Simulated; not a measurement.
Records of electronic-structure calculations.

### Lattice dynamics of Ce (Fm-3m, 1 atom in the cell)

The structure is cubic, space group Fm-3m (No. 225). The conventional cell has a = 4.579 Å, b = 4.579 Å, c = 4.579 Å, α = 90.00°, β = 90.00°, γ = 90.00°. Nearest to Ce lie 12 Ce at 3.24 Å.

* method: DFT PBEsol, scalar-relativistic, plane waves, PAW
* program: unnamed code
* settings of one run: cutoff 420 eV, 16×16×16 k-mesh, 4×4×4 q-mesh, Methfessel-Paxton occupations, smearing width 0.2 eV
* cost: 4 runs, 3.6 min in all on 4 threads of Arm Neoverse V2, shared host (the runs of this entry)
* notes: This run has no spin polarisation, although Ce can carry a moment. With no gap, or one that is small against the smearing, the frequencies hang on the k mesh and the smearing, most of all near Kohn anomalies. The phonon runs are without spin polarisation, although Ce often carries a moment. The 4f shell is treated without a U, so valence and screening may be off. Spin-orbit coupling is left out, which can matter for the heavy elements here. These are harmonic frequencies at zero temperature: anharmonic shifts, linewidths and thermal expansion are left out.
* space group after relaxation (within 0.01 Å): Fm-3m
* volume per atom: 24.0 Å³
* electronic character: no gap on this mesh
* lowest mode on the q mesh (acoustic modes at Γ apart): 40.0 cm⁻¹
* highest frequency on the path or at a solved wavevector: 137 cm⁻¹
* zero-point energy per atom: 16.9 meV
* heat capacity at 300 K: 24.5 J/(mol atoms K)
* vibrational entropy at 300 K: 47.2 J/(mol atoms K)
* Debye temperature (second moment): 177 K
* imaginary modes on the 4×4×4 q mesh: none

The structure is a minimum as far as tested: no mode is imaginary at the 8 irreducible wavevectors of the 4×4×4 mesh, and the softest away from the acoustic zeros lies at 40 cm⁻¹. With no gap, or one that is small against the smearing, the frequencies hang on the k mesh and the smearing, most of all near Kohn anomalies.

[Hosts, paths, dates, database ids (printed as entryN), source tags and the programs' standing remarks are cut or masked in the printed files.]
